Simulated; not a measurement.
# The substitutional impurity B_O in SiO2 (P3_121) at charge 0

Wanted: the geometry of B_O at charge 0 in SiO2 (P3_121), and the states that it brings. We take a cell of 72 host atoms with 1 O taken out and 1 B put in.

Main program and level: unnamed code; plane-wave PAW DFT, r2SCAN; relaxation and single points of a defect supercell.

## Step 1: The starting structure

The cell holds 72 atoms: 24 Si, 47 O and 1 B. Its edges and angles: a = 9.842 Å, b = 9.842 Å, c = 10.833 Å, α = 90.0°, β = 90.0°, γ = 120.0°. It derives from SiO2 (space group P3_121). Nearest the centre at fractional (0.293, 0.428, 0.559): B14 at 0.00 Å, Si10 at 1.61 Å, Si30 at 1.62 Å, O16 at 2.62 Å, O34 at 2.62 Å, O9 at 2.62 Å, O35 at 2.64 Å, O4 at 2.65 Å.

Screening for the image-charge correction: ε∞ = (2.49, 2.49, 2.52), ε0 = (4.64, 4.64, 4.86), computed on the host (DFPT, PBEsol, on the r2SCAN cell), and a cell off the functional's own equilibrium shifts the ionic part.

The cell's shortest repeat is 9.8 Å.

The total moment is held at 3 μB.

## Step 2: Geometry, r2SCAN

Each atom starts 0.05 Å or so off its site in a random direction. Forces are taken at one point at (¼, ¼, ¼). The moment is locked at 3 μB to get this spin state; other moments, where tried, are runs of their own.

The input, q0_M3.relax/input.yaml:

```yaml
crystal:
  lattice:
    - [9.84220413, 0.0, 0.0]
    - [-4.92110207, 8.52359881, 0.0]
    - [0.0, 0.0, 10.83306953]
  atoms:
    - { symbol: Si, position: [0.26551436, 0.26551436, 0.0] }
    - { symbol: Si, position: [0.0, 0.23448564, 0.33333333] }
    - { symbol: Si, position: [0.23448564, 0.0, 0.16666667] }
    - { symbol: O, position: [0.13451903, 0.2066065, 0.39229212] }
    - { symbol: O, position: [0.2933935, 0.42791253, 0.05895878] }
    - { symbol: O, position: [0.07208747, 0.36548097, 0.22562545] }
    - { symbol: O, position: [0.2066065, 0.13451903, 0.10770788] }
    - { symbol: O, position: [0.36548097, 0.07208747, 0.27437455] }
    - { symbol: O, position: [0.42791253, 0.2933935, 0.44104122] }
    - { symbol: Si, position: [0.26551436, 0.26551436, 0.5] }
    - { symbol: Si, position: [0.0, 0.23448564, 0.83333333] }
    - { symbol: Si, position: [0.23448564, 0.0, 0.66666667] }
    - { symbol: O, position: [0.13451903, 0.2066065, 0.89229212] }
    - { symbol: B, position: [0.2933935, 0.42791253, 0.55895878] }
    - { symbol: O, position: [0.07208747, 0.36548097, 0.72562545] }
    - { symbol: O, position: [0.2066065, 0.13451903, 0.60770788] }
    - { symbol: O, position: [0.36548097, 0.07208747, 0.77437455] }
    - { symbol: O, position: [0.42791253, 0.2933935, 0.94104122] }
    - { symbol: Si, position: [0.26551436, 0.76551436, 0.0] }
    - { symbol: Si, position: [0.0, 0.73448564, 0.33333333] }
    - { symbol: Si, position: [0.23448564, 0.5, 0.16666667] }
    - { symbol: O, position: [0.13451903, 0.7066065, 0.39229212] }
    - { symbol: O, position: [0.2933935, 0.92791253, 0.05895878] }
    - { symbol: O, position: [0.07208747, 0.86548097, 0.22562545] }
    - { symbol: O, position: [0.2066065, 0.63451903, 0.10770788] }
    - { symbol: O, position: [0.36548097, 0.57208747, 0.27437455] }
    - { symbol: O, position: [0.42791253, 0.7933935, 0.44104122] }
    - { symbol: Si, position: [0.26551436, 0.76551436, 0.5] }
    - { symbol: Si, position: [0.0, 0.73448564, 0.83333333] }
    - { symbol: Si, position: [0.23448564, 0.5, 0.66666667] }
    - { symbol: O, position: [0.13451903, 0.7066065, 0.89229212] }
    - { symbol: O, position: [0.2933935, 0.92791253, 0.55895878] }
    - { symbol: O, position: [0.07208747, 0.86548097, 0.72562545] }
    - { symbol: O, position: [0.2066065, 0.63451903, 0.60770788] }
    - { symbol: O, position: [0.36548097, 0.57208747, 0.77437455] }
    - { symbol: O, position: [0.42791253, 0.7933935, 0.94104122] }
    - { symbol: Si, position: [0.76551436, 0.26551436, 0.0] }
    - { symbol: Si, position: [0.5, 0.23448564, 0.33333333] }
    - { symbol: Si, position: [0.73448564, 0.0, 0.16666667] }
    - { symbol: O, position: [0.63451903, 0.2066065, 0.39229212] }
    - { symbol: O, position: [0.7933935, 0.42791253, 0.05895878] }
    - { symbol: O, position: [0.57208747, 0.36548097, 0.22562545] }
    - { symbol: O, position: [0.7066065, 0.13451903, 0.10770788] }
    - { symbol: O, position: [0.86548097, 0.07208747, 0.27437455] }
    - { symbol: O, position: [0.92791253, 0.2933935, 0.44104122] }
    - { symbol: Si, position: [0.76551436, 0.26551436, 0.5] }
    - { symbol: Si, position: [0.5, 0.23448564, 0.83333333] }
    - { symbol: Si, position: [0.73448564, 0.0, 0.66666667] }
    - { symbol: O, position: [0.63451903, 0.2066065, 0.89229212] }
    - { symbol: O, position: [0.7933935, 0.42791253, 0.55895878] }
    - { symbol: O, position: [0.57208747, 0.36548097, 0.72562545] }
    - { symbol: O, position: [0.7066065, 0.13451903, 0.60770788] }
    - { symbol: O, position: [0.86548097, 0.07208747, 0.77437455] }
    - { symbol: O, position: [0.92791253, 0.2933935, 0.94104122] }
    - { symbol: Si, position: [0.76551436, 0.76551436, 0.0] }
    - { symbol: Si, position: [0.5, 0.73448564, 0.33333333] }
    - { symbol: Si, position: [0.73448564, 0.5, 0.16666667] }
    - { symbol: O, position: [0.63451903, 0.7066065, 0.39229212] }
    - { symbol: O, position: [0.7933935, 0.92791253, 0.05895878] }
    - { symbol: O, position: [0.57208747, 0.86548097, 0.22562545] }
    - { symbol: O, position: [0.7066065, 0.63451903, 0.10770788] }
    - { symbol: O, position: [0.86548097, 0.57208747, 0.27437455] }
    - { symbol: O, position: [0.92791253, 0.7933935, 0.44104122] }
    - { symbol: Si, position: [0.76551436, 0.76551436, 0.5] }
    - { symbol: Si, position: [0.5, 0.73448564, 0.83333333] }
    - { symbol: Si, position: [0.73448564, 0.5, 0.66666667] }
    - { symbol: O, position: [0.63451903, 0.7066065, 0.89229212] }
    - { symbol: O, position: [0.7933935, 0.92791253, 0.55895878] }
    - { symbol: O, position: [0.57208747, 0.86548097, 0.72562545] }
    - { symbol: O, position: [0.7066065, 0.63451903, 0.60770788] }
    - { symbol: O, position: [0.86548097, 0.57208747, 0.77437455] }
    - { symbol: O, position: [0.92791253, 0.7933935, 0.94104122] }
  host:
    repeats: [2, 2, 2]
    atoms:
      - { symbol: Si, position: [0.53102872, 0.53102872, 0.0] }
      - { symbol: Si, position: [0.0, 0.46897128, 0.66666667] }
      # ... 7 more atoms of the perfect host
basis:
  ecutwfc: 500
  xc_grid: 2
hamiltonian:
  xc: r2scan
  pseudopotentials: { kind: paw, paw: { folder: soft_1 } }
kpoints:
  mp_grid: { grid: [1, 1, 1], shift: [0.25, 0.25, 0.25] }
magnetization:
  spin_polarized: true
  initial_magnetization: 3
  spin_locking: { lock_magnetization: hard }
scf:
  occupations: { method: fixed }
  max_iter: 100
output:
  forces: true
  charged_corrections:
    epsilon: [2.49, 2.49, 2.52]
    static_epsilon: [4.64, 4.64, 4.86]
    defect_position: [0.293394, 0.427913, 0.558959]
relax:
  f_tol: 0.02
  max_steps: 80
  random_displacement: { amplitude: 0.05, seed: 6923 }
checkpoint:
  write: "../q0_M3.relax.run"
  compress: false
  write_wavefunctions: true
  write_every: 100000
```

Run with:

```console
dft run input.yaml --threads 4 --pin off --max-ram 15073MiB --backend cpu --events-out ev --progress --plain --runs-dir out
```

Numbers of over 12 decimals in the logs are rounded to 6 here.

The log of the run:

```text
[... repeated set-up lines and file paths are left out, and long positions are rounded to six places ...]
Warning: This run holds its total moment fixed (magnetization.spin_locking.lock_magnetization: hard) and mixes its density by anderson or broyden (scf.mixing.algorithm, typed or taken by auto). [...]
Engine: dft, aarch64-unknown-linux-gnu
Pseudopotentials: kind: paw
Pseudopotential: Si, paw, valence charge 4, recommended cutoff 500 eV (meta_gga), soft_1/Si.paw
Pseudopotential: O, paw, valence charge 6, recommended cutoff 500 eV (meta_gga), soft_1/O.paw
Pseudopotential: B, paw, valence charge 3, recommended cutoff 500 eV (meta_gga), soft_1/B.paw
Functional definition: r2SCAN
  parameter k0 = 0.174
  parameter k1 = 0.065
  parameter a1 = 4.9479
  exchange = r2scan_x(k0 = k0, k1 = k1, a1 = a1)
  correlation = r2scan_c
Crystal: 72 atoms, lattice volume = 908.797 Å³
Basis set: ecut = 500 eV, 23025 PW (Γ), exchange–correlation on 144×144×160 points (8 copies of the dense FFT grid, shifted against one another)
Bands: 264, of which v1, the nominal top of the filled ones, is band 191 counted from 1 (190 counted from 0)
Symmetry: 1 space group operations
k-points: 1
Non-local potential: Si, projectors of the file, l = 0: 2, l = 1: 2, l = 2: 1
Non-local potential: O, projectors of the file, l = 0: 2, l = 1: 2, l = 2: 1
Non-local potential: B, projectors of the file, l = 0: 2, l = 1: 2, l = 2: 1
PAW form: soft (Blöchl's): semilocal exchange-correlation on the pseudo side does not see the compensation charge
PAW frozen core: Si, regenerated for the run's functional (the file was generated under x = pbe(κ = 0.804, μ = 0.219515), c = pbe(β = 0.066725))
PAW frozen core: O, regenerated for the run's functional (the file was generated under x = pbe(κ = 0.804, μ = 0.219515), c = pbe(β = 0.066725))
PAW frozen core: B, regenerated for the run's functional (the file was generated under x = pbe(κ = 0.804, μ = 0.219515), c = pbe(β = 0.066725))
PAW one-centre angular grid: Si, 302 points (default); XC on 160 Gauss nodes
PAW one-centre angular grid: O, 302 points (default); XC on 160 Gauss nodes
PAW one-centre angular grid: B, 302 points (default); XC on 223 of its mesh's 2233 points in the sphere
Initial density: superposition of atomic densities (chi_scale 0.1, normalization cell, long waves kept (reshape's long-wave potential 0.42 eV rms))
Starting moments: Σ|m| = 3 μB on 72 of 72 sites
Initial wavefunctions: pseudopotential atomic-orbital guess
Functional: x = r2scan, c = r2scan; τ floored in thin density (d = 2e-4 eV/Å³)
SCF iter   1: F=—  HF=-42327.250011 eV  |F-HF|=—  |Δ(HF+E_count)|=         —  Δρ=6.55e-2 (↑6.55e-2 ↓6.42e-2)  dr2=1.49e2  dr2_τ=4.04e0  dr2_m=7.36e-1  M=3.000 μB ∫|m|=3.061 μB  β_m=1.20  ethr=3.10e-3  ⟨swp⟩=5.0  Hψ=1734  notcnv=0  defer=136
preconditioner: auto → Resta (q_TF=auto, 2.360 Å⁻¹)  ε∞=2.6  [insulator: Δε(μ)=0.068 eV  Ē_g=18.836 eV  n_scr=212 (ndim 8)  ℏωp=24.0 eV  f_vac=0.002  ε∞_Penn≈2.6]
spin=Collinear: Resta preconditioning applied to the charge; magnetization (m = ρ↑ − ρ↓) channel mixes plain (no charge-response kernel on spin).
SCF iter   2: F=—  HF=-42299.382030 eV  |F-HF|=—  |Δ(HF+E_count)|=    2.79e1  Δρ=3.36e-2 (↑3.26e-2 ↓3.36e-2)  dr2=4.32e1  dr2_τ=4.06e-1  dr2_m=7.36e-2  M=3.000 μB ∫|m|=3.203 μB  β_m=1.20  ethr=3.10e-3  ⟨swp⟩=4.0  Hψ=942  notcnv=0  defer=140  κ⁻¹=1.0e0(r=1)
SCF iter   3: F=—  HF=-42295.623318 eV  |F-HF|=—  |Δ(HF+E_count)|=    3.76e0  Δρ=1.87e-2 (↑1.64e-2 ↓1.87e-2)  dr2=5.18e0  dr2_τ=1.13e-1  dr2_m=4.47e-1  M=3.000 μB ∫|m|=3.319 μB  β_m=1.20  ethr=3.10e-3  ⟨swp⟩=4.0  Hψ=858  notcnv=0  defer=141  κ⁻¹=1.3e-1(r=2)
SCF iter   4: F=—  HF=-42296.638369 eV  |F-HF|=—  |Δ(HF+E_count)|=    1.02e0  Δρ=1.20e-2 (↑1.20e-2 ↓1.20e-2)  dr2=2.58e0  dr2_τ=5.15e-2  dr2_m=7.34e-3  M=3.000 μB ∫|m|=3.211 μB  β_m=1.20  ethr=1.36e-3  ⟨swp⟩=2.5  Hψ=712  notcnv=0  defer=143  κ⁻¹=1.3e-2(r=3)
SCF iter   5: F=—  HF=-42296.903700 eV  |F-HF|=—  |Δ(HF+E_count)|=   2.65e-1  Δρ=5.81e-3 (↑5.81e-3 ↓5.81e-3)  dr2=6.59e-1  dr2_τ=1.22e-2  dr2_m=1.11e-2  M=3.000 μB ∫|m|=3.104 μB  β_m=1.20  ethr=6.76e-4  ⟨swp⟩=2.5  Hψ=649  notcnv=0  defer=142  κ⁻¹=5.5e-3(r=4)
SCF iter   6: F=—  HF=-42297.057801 eV  |F-HF|=—  |Δ(HF+E_count)|=   1.54e-1  Δρ=1.41e-3 (↑1.25e-3 ↓1.41e-3)  dr2=4.55e-2  dr2_τ=9.13e-4  dr2_m=1.60e-3  M=3.000 μB ∫|m|=3.090 μB  β_m=1.20  ethr=1.73e-4  ⟨swp⟩=3.0  Hψ=685  notcnv=0  defer=143  κ⁻¹=8.1e-4(r=5)
SCF iter   7: F=—  HF=-42297.068572 eV  |F-HF|=—  |Δ(HF+E_count)|=   1.08e-2  Δρ=7.89e-4 (↑7.47e-4 ↓7.89e-4)  dr2=1.76e-2  dr2_τ=3.45e-4  dr2_m=1.16e-4  M=3.000 μB ∫|m|=3.087 μB  β_m=1.20  ethr=1.19e-5  ⟨swp⟩=2.5  Hψ=715  notcnv=0  defer=143  κ⁻¹=1.1e-4(r=6)
SCF iter   8: F=—  HF=-42297.074204 eV  |F-HF|=—  |Δ(HF+E_count)|=   5.63e-3  Δρ=3.59e-4 (↑3.53e-4 ↓3.59e-4)  dr2=3.01e-3  dr2_τ=7.47e-5  dr2_m=5.02e-5  M=3.000 μB ∫|m|=3.086 μB  β_m=1.20  ethr=4.63e-6  ⟨swp⟩=3.0  Hψ=687  notcnv=0  defer=143  κ⁻¹=2.2e-5(r=7)
SCF iter   9: F=—  HF=-42297.076894 eV  |F-HF|=—  |Δ(HF+E_count)|=   2.69e-3  Δρ=1.85e-4 (↑1.80e-4 ↓1.85e-4)  dr2=7.58e-4  dr2_τ=1.67e-5  dr2_m=9.93e-6  M=3.000 μB ∫|m|=3.083 μB  β_m=1.20  ethr=7.90e-7  ⟨swp⟩=2.0  Hψ=739  notcnv=0  defer=143  κ⁻¹=5.6e-6(r=8)
SCF iter  10: F=—  HF=-42297.077486 eV  |F-HF|=—  |Δ(HF+E_count)|=   5.92e-4  Δρ=7.44e-5 (↑6.65e-5 ↓7.44e-5)  dr2=1.22e-4  dr2_τ=2.23e-6  dr2_m=4.30e-6  M=3.000 μB ∫|m|=3.083 μB  β_m=1.20  ethr=1.99e-7  ⟨swp⟩=2.0  Hψ=682  notcnv=0  defer=143  κ⁻¹=1.9e-6(r=8)
SCF iter  11: F=—  HF=-42297.077567 eV  |F-HF|=—  |Δ(HF+E_count)|=   8.10e-5  Δρ=3.11e-5 (↑3.00e-5 ↓3.11e-5)  dr2=2.16e-5  dr2_τ=4.88e-7  dr2_m=1.29e-7  M=3.000 μB ∫|m|=3.083 μB  β_m=1.20  ethr=3.20e-8  ⟨swp⟩=2.0  Hψ=656  notcnv=0  defer=143  κ⁻¹=8.0e-6(r=8)
SCF iter  12: F=-42297.077588 eV  HF=-42297.077584 eV  |F-HF|=4.34e-6  |Δ(HF+E_count)|=   1.64e-5  Δρ=1.47e-5 (↑1.47e-5 ↓1.43e-5)  dr2=4.74e-6  dr2_τ=1.30e-7  dr2_m=4.13e-8  M=3.000 μB ∫|m|=3.083 μB  ethr=2.62e-9  ⟨swp⟩=4.5  Hψ=1585  notcnv=0
SCF 1 converged in 12 iterations: F = -42297.077588 eV  dr2 = 4.74e-6
  greatest PAW one-centre occupation: 0.876 electrons in one spin orbital (limit 2), on the O atom at site 15 (counted from 0), in its partial waves of l = 0
relax step   1: F+E_penalty+E_count = -42297.07758806 eV  Δ(F+E_penalty+E_count) = +0.000e0 eV  max|allowed force component| = 6.889e0 eV/Å  Δτ_max = 0.0000 Å  (12 SCF iters, dr2 threshold 1.00e-5 eV, accepted)
[... the SCF cycles and remarks between the steps are left out from here to the last step ...]
[...]
relax step   6: F+E_penalty+E_count = -42302.38874827 eV  Δ(F+E_penalty+E_count) = -3.851e-2 eV  max|allowed force component| = 7.375e-2 eV/Å  Δτ_max = 0.1564 Å  (7 SCF iters, dr2 threshold 3.62e-5 eV, accepted)
relax step   7: F+E_penalty+E_count = -42302.39130909 eV  Δ(F+E_penalty+E_count) = -2.561e-3 eV  max|allowed force component| = 2.085e-2 eV/Å  Δτ_max = 0.0672 Å  (10 SCF iters, accepted)
SCF iter   1: F=—  HF=-42302.385969 eV  |F-HF|=—  |Δ(HF+E_count)|=         —  Δρ=5.03e-4 (↑5.03e-4 ↓3.61e-4)  dr2=3.84e-3  dr2_τ=7.60e-3  dr2_m=6.68e-4  M=3.000 μB ∫|m|=3.085 μB  β_m=1.20  ethr=1.01e-5  ⟨swp⟩=5.5  Hψ=1052  notcnv=0  defer=143
SCF iter   2: F=—  HF=-42302.391321 eV  |F-HF|=—  |Δ(HF+E_count)|=   5.35e-3  Δρ=2.61e-4 (↑2.61e-4 ↓2.43e-4)  dr2=2.01e-3  dr2_τ=1.41e-5  dr2_m=1.37e-5  M=3.000 μB ∫|m|=3.085 μB  β_m=1.20  ethr=1.01e-6  ⟨swp⟩=3.5  Hψ=908  notcnv=0  defer=143  κ⁻¹=1.0e0(r=1)
SCF iter   3: F=—  HF=-42302.390965 eV  |F-HF|=—  |Δ(HF+E_count)|=   3.56e-4  Δρ=1.54e-4 (↑1.54e-4 ↓1.54e-4)  dr2=7.26e-4  dr2_τ=6.87e-6  dr2_m=1.29e-6  M=3.000 μB ∫|m|=3.085 μB  β_m=1.20  ethr=5.28e-7  ⟨swp⟩=2.0  Hψ=489  notcnv=0  defer=143  κ⁻¹=3.9e-2(r=2)
SCF iter   4: F=—  HF=-42302.390894 eV  |F-HF|=—  |Δ(HF+E_count)|=   7.08e-5  Δρ=4.80e-5 (↑4.80e-5 ↓4.62e-5)  dr2=3.47e-5  dr2_τ=8.56e-7  dr2_m=1.94e-6  M=3.000 μB ∫|m|=3.085 μB  β_m=1.20  ethr=1.91e-7  ⟨swp⟩=2.5  Hψ=707  notcnv=0  defer=140  κ⁻¹=2.4e-3(r=3)
SCF iter   5: F=—  HF=-42302.391653 eV  |F-HF|=—  |Δ(HF+E_count)|=   7.58e-4  Δρ=2.89e-5 (↑2.89e-5 ↓2.88e-5)  dr2=1.31e-5  dr2_τ=2.73e-7  dr2_m=1.07e-7  M=3.000 μB ∫|m|=3.085 μB  β_m=1.20  ethr=9.11e-9  ⟨swp⟩=2.5  Hψ=666  notcnv=0  defer=140  κ⁻¹=6.3e-4(r=4)
SCF iter   6: F=—  HF=-42302.391658 eV  |F-HF|=—  |Δ(HF+E_count)|=   5.39e-6  Δρ=1.27e-5 (↑1.13e-5 ↓1.27e-5)  dr2=2.41e-6  dr2_τ=4.75e-8  dr2_m=1.20e-7  M=3.000 μB ∫|m|=3.085 μB  β_m=1.20  ethr=3.43e-9  ⟨swp⟩=2.5  Hψ=614  notcnv=0  defer=140  κ⁻¹=1.5e-4(r=5)
SCF iter   7: F=—  HF=-42302.391660 eV  |F-HF|=—  |Δ(HF+E_count)|=   1.90e-6  Δρ=3.19e-6 (↑2.96e-6 ↓3.19e-6)  dr2=2.55e-7  dr2_τ=4.36e-9  dr2_m=3.66e-9  M=3.000 μB ∫|m|=3.085 μB  β_m=1.20  ethr=6.32e-10  ⟨swp⟩=2.5  Hψ=677  notcnv=0  defer=140  κ⁻¹=1.7e-5(r=6)
SCF iter   8: F=-42302.391660 eV  HF=-42302.391660 eV  |F-HF|=6.53e-8  |Δ(HF+E_count)|=   2.05e-7  Δρ=2.04e-6 (↑2.04e-6 ↓1.91e-6)  dr2=8.21e-8  dr2_τ=1.58e-9  dr2_m=4.68e-10  M=3.000 μB ∫|m|=3.085 μB  ethr=2.62e-11  ⟨swp⟩=4.5  Hψ=1586  notcnv=0
SCF 8 converged in 8 iterations: F = -42302.391660 eV  dr2 = 8.21e-8
relax step   8: F+E_penalty+E_count = -42302.39166013 eV  Δ(F+E_penalty+E_count) = -3.510e-4 eV  max|allowed force component| = 7.524e-3 eV/Å  Δτ_max = 0.0239 Å  (8 SCF iters, accepted)
NSCF: frozen V_eff on 1 k-points
the band table was solved once a step of the walk had ended and its energy, with any forces and stress, was formed, with the checks that follow a solve (2913 applications of the Hamiltonian). They found nothing against the state; [...]
iter 1 solved again at ethr=2.16e-11 eV; its pass at ethr=3.10e-3 eV (dr2=8.21e-8 eV) is discarded
SCF iter   1: F=—  HF=-42302.391660 eV  |F-HF|=—  |Δ(HF+E_count)|=         —  Δρ=2.04e-6 (↑2.04e-6 ↓1.91e-6)  dr2=8.21e-8  dr2_τ=1.58e-9  dr2_m=4.70e-10  M=3.000 μB ∫|m|=3.085 μB  β_m=1.20  ethr=2.16e-11  ⟨swp⟩=1.0  Hψ=1468  notcnv=0
SCF iter   2: F=-42302.391660 eV  HF=-42302.391660 eV  |F-HF|=4.21e-8  |Δ(HF+E_count)|=   3.08e-8  Δρ=1.44e-6 (↑1.42e-6 ↓1.44e-6)  dr2=4.78e-8  dr2_τ=8.34e-10  dr2_m=2.08e-11  M=3.000 μB ∫|m|=3.085 μB  ethr=2.15e-11  ⟨swp⟩=3.5  Hψ=1119  notcnv=0
SCF 9 converged in 2 iterations: F = -42302.391660 eV  dr2 = 4.78e-8
NSCF: frozen V_eff on 1 k-points
the band table was solved once a step of the walk had ended and its energy, with any forces and stress, was formed, with the checks that follow a solve (1852 applications of the Hamiltonian). They found nothing against the state; [...]
SCF converged after 2 iterations
Stability not checked: this state was not tested for a lower state beside it, because the mixer in use, unlike msr1, does not test its closes by its own steps (another_mixer; see scf.mixing.algorithm and scf.lower_state_search)
Magnetization: 3.0000 μB (192.0000 up, 189.0000 down)
Absolute magnetization: 3.0874 μB (∫|ρ↑−ρ↓|, with the PAW one-centre terms)
Spin contamination: 0.0057 ħ² per cell (⟨S²⟩ above its minimum at these occupations)
Per-site moments (μB) at R_I (Å): [(1.3861171995224798e-5, 0.664600), (-0.00016615, 0.664196), (4.738489767037743e-5, 0.664238), [... 69 left out ...]
Free energy (F): -42302.391660 eV
Harris-Foulkes:  -42302.391660 eV  (|F-HF|=4.21e-8)
Internal energy: -42302.391660 eV  (E = F + TS)
E sigma→0 (E₀):  -42302.391660 eV
Fermi energy:    5.041102 (↑ 5.248087, ↓ 1.992565) eV
--- Per-component energies (eV) ---
  E_band       = -1894.422658
  E_kinetic    = 9273.995665
  E_local      = -23132.489501  (includes V_loc(G=0)·N_el)
  E_nonlocal   = 2948.774359
  E_hartree    = 8508.738614
  E_xc         = -4680.675325
  E_vxc        = -6159.899995  (∫ρ·V_xc dr)
  E_paw        = -20318.284629  (= ΣΔE_a)
  E_vpaw       = -2226.534084  (= ΣTr[D̂ρ^β])
  E_aug_tail   = 0.013319  (compensation charges beyond the density's cutoff)
  E_vtau       = 384.240181  (kinetic-family band-sum trace: ∫τ·v_τ [+ j·A + Jᵃ·Aᵃ] dr)
  E_ewald      = -14899.110093
  E_core_change = -3.354069  (= ΣΔE_core)
  E_smearing   = -0.000000  (= −TS)
  E_closure    = 0.000000  (closes the sum)
  Σ components = -42302.391660   (vs F -42302.391660, Δ=0.00e0)
--- Forces (eV/Å), atoms counted from 1 ---
  atom   1  Si    -0.00065971    -0.00028076    -0.00132375
  atom   2  Si     0.00250018    -0.00038114     0.00074046
  [... 1 atom left out ...]
  atom   4  O     -0.00203047    -0.00202637    -0.00190748
  [... 4 atoms left out ...]
  atom   9  O     -0.00058020    -0.00127737     0.00057318
  atom  10  Si     0.00278178    -0.00413526     0.00061594
  [... 3 atoms left out ...]
  atom  14  B     -0.00257951     0.00210676     0.00754650
  atom  15  O      0.00044720     0.00155967     0.00055173
  atom  16  O      0.00100671    -0.00084682    -0.00125180
  [... 9 atoms left out ...]
  atom  26  O      0.00025720     0.00100110    -0.00328400
  [... 3 atoms left out ...]
  atom  30  Si     0.00019003    -0.00171625     0.00076750
  [... 3 atoms left out ...]
  atom  34  O     -0.00182427     0.00151965    -0.00044431
  atom  35  O      0.00273921     0.00017560    -0.00252563
  [... 37 atoms left out ...]
  max |Σ_I F_I| component: 2.84e-3 eV/Å
--- Band table (eV) ---
  k-point 0 ↑: bands = ["-18.1602", "-18.0229", "-17.9916", "-17.9373", [... 256 left out ...] "14.9077", "14.9488", "15.0209", "15.0444"]
  k-point 0 ↓: bands = ["-18.1490", "-18.0120", "-17.9827", "-17.9221", [... 256 left out ...] "14.9524", "15.0256", "15.0581", "15.0844"]
--- Relaxed structure (8 steps of the walk, 8 accepted, 0 SCFs on fresh bases) ---
  F+E_penalty+E_count = -42302.39166013 eV   max|allowed force component| = 7.524e-3 eV/Å
  atoms:
    - { symbol: Si, position: [0.264944, 0.266960, 0.000613] }
    - { symbol: Si, position: [0.003930, 0.233498, 0.334643] }
    [... 1 atom left out ...]
    - { symbol: O, position: [0.134896, 0.198085, 0.391662] }
    [... 4 atoms left out ...]
    - { symbol: O, position: [0.423085, 0.263117, 0.443703] }
    - { symbol: Si, position: [0.267595, 0.257817, 0.499228] }
    [... 3 atoms left out ...]
    - { symbol: B, position: [0.353732, 0.480225, 0.537694] }
    - { symbol: O, position: [0.069516, 0.359492, 0.720362] }
    - { symbol: O, position: [0.200293, 0.134242, 0.612900] }
    [... 9 atoms left out ...]
    - { symbol: O, position: [0.371412, 0.579681, 0.270652] }
    [... 3 atoms left out ...]
    - { symbol: Si, position: [0.231840, 0.505405, 0.671109] }
    [... 3 atoms left out ...]
    - { symbol: O, position: [0.201754, 0.641319, 0.614215] }
    - { symbol: O, position: [0.350886, 0.572948, 0.788192] }
    [... 37 atoms left out ...]
```

It took 5.9 min on 4 threads of Arm Neoverse V1, shared host; peak memory 3.6 GiB.

(Continued in part 2 of 2.)

[Logs are printed without paths, hosts, clocks, repeated set-up lines and the standing remarks that a program may print on its own settings, such as how far it seeks lower states.]

[Hosts, paths, dates, database ids (printed as entryN), source tags and the programs' standing remarks are cut or masked in the printed files.]

[A defect's name tells the site on which it was built; relaxed atoms can leave that site.]

[For some hosts the program warned that the k-mesh of the response run may be too coarse for force constants and the static dielectric constant; such warnings are not shown here.]
